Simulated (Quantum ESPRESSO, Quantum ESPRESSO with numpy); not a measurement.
# CdSe (Cadmoselite): pressure against V/V0, fitted and tested on a withheld row

The database entry behind the starting cell differs from later determinations by our own check (inner coordinate of an old entry), so it need not match the best structure at ambient conditions.

System: CdSe (Cadmoselite), 2 Cd and 2 Se in the cell, space group P6_3mc. Cell as run: a = 4.251, b = 4.251, c = 6.948 Å, angles 90.0, 90.0, 120.0°, 4 atoms. From the study “CdSe (Cadmoselite): band edges against volume”.

Method: DFT LDA, scalar-relativistic, plane waves, GBRV ultrasoft pseudopotentials (Quantum ESPRESSO 7.5). Settings shared by all rows: cutoff 40 Ry, 9×9×4 k-mesh. A parabola through the 5 volumes nearest rest with the conduction minimum at Γ gives dE_g/dlnV = -2.03 eV at V/V0 = 1, and the pressures give a bulk modulus of 58 GPa there, so the gap moves by 35 meV/GPa. Semilocal functionals usually give gaps that are too small, and light masses that are too light along with them. Spin–orbit coupling is left out, which can shift and split bands of the heavier elements.

Computed values, one withheld:

| V/V0 | pressure (GPa) |
| --- | --- |
| 0.88 | 9.92 |
| 0.91 | 6.75 |
| 0.96 | 2.53 |
| 0.98 | ? |
| 1 | -0.08 |
| 1.02 | -1.18 |
| 1.04 | -2.16 |
| 1.06 | -3.03 |

What pressure should the row at V/V0 = 0.98 hold? Fit a suitable law to the other rows.

**Law.** The bulk modulus is B = −dP/d ln V, and it changes with volume, so the pressure is fitted as a parabola in u = ln(V/1). In symbols, P = c0 + c1 u + c2 u², with pressure in GPa.

**Fit.** Least squares on 7 rows gives c0 = -0.10292, c1 = -58.6562 and c2 = 152.842.

| V/V0 | u | computed | fit | computed − fit |
| --- | --- | --- | --- | --- |
| 0.88 | -0.12783 | 9.92 | 9.893 | 0.027 |
| 0.91 | -0.094311 | 6.75 | 6.788 | -0.038 |
| 0.96 | -0.040822 | 2.53 | 2.546 | -0.016 |
| 1 | 0 | -0.08 | -0.103 | 0.023 |
| 1.02 | 0.019803 | -1.18 | -1.205 | 0.025 |
| 1.04 | 0.039221 | -2.16 | -2.168 | 0.008 |
| 1.06 | 0.058269 | -3.03 | -3.002 | -0.028 |

At V = 1, where u = 0, the slope gives B = −dP/d ln V = 58.7 GPa. The fit crosses zero pressure at u = -0.00175, V = 0.9983.

**Prediction.** At V/V0 = 0.98, u = -0.020203, so the law predicts 1.144 GPa. The computed value is 1.15 GPa, within one unit of its last digit of the prediction. The row lies between fitted rows, so this is an interpolation. The miss is of the size of the rounding of the printed values.

Wall times in the study that this comes from, which may hold more runs than are used here (Quantum ESPRESSO's pw.x, LDA, CdSe, 4 atoms, cutoff 40 Ry), all on 8 MPI ranks of Arm Neoverse V1, shared host:

| run | k-mesh | dense mesh | runs | wall time |
| --- | --- | --- | --- | --- |
| SCF | 6×6×4 | – | 1 | 6.6 s |
| cell relaxation | 9×9×4 | – | 9 | 25 s to 1.8 min each |
| SCF | 9×9×4 | – | 1 | 14 s |
| states at fixed density | 12×12×6 | 12×12×6 | 8 | 16 to 28 s each |
| bands at fixed density | – | – | 16 | 17 to 32 s each |

Each time is that of one step. Some steps read the files of earlier runs, which need not all be listed here.

[Hosts, paths, dates, database ids (printed as entryN), source tags and the programs' standing remarks are cut or masked in the printed files.]
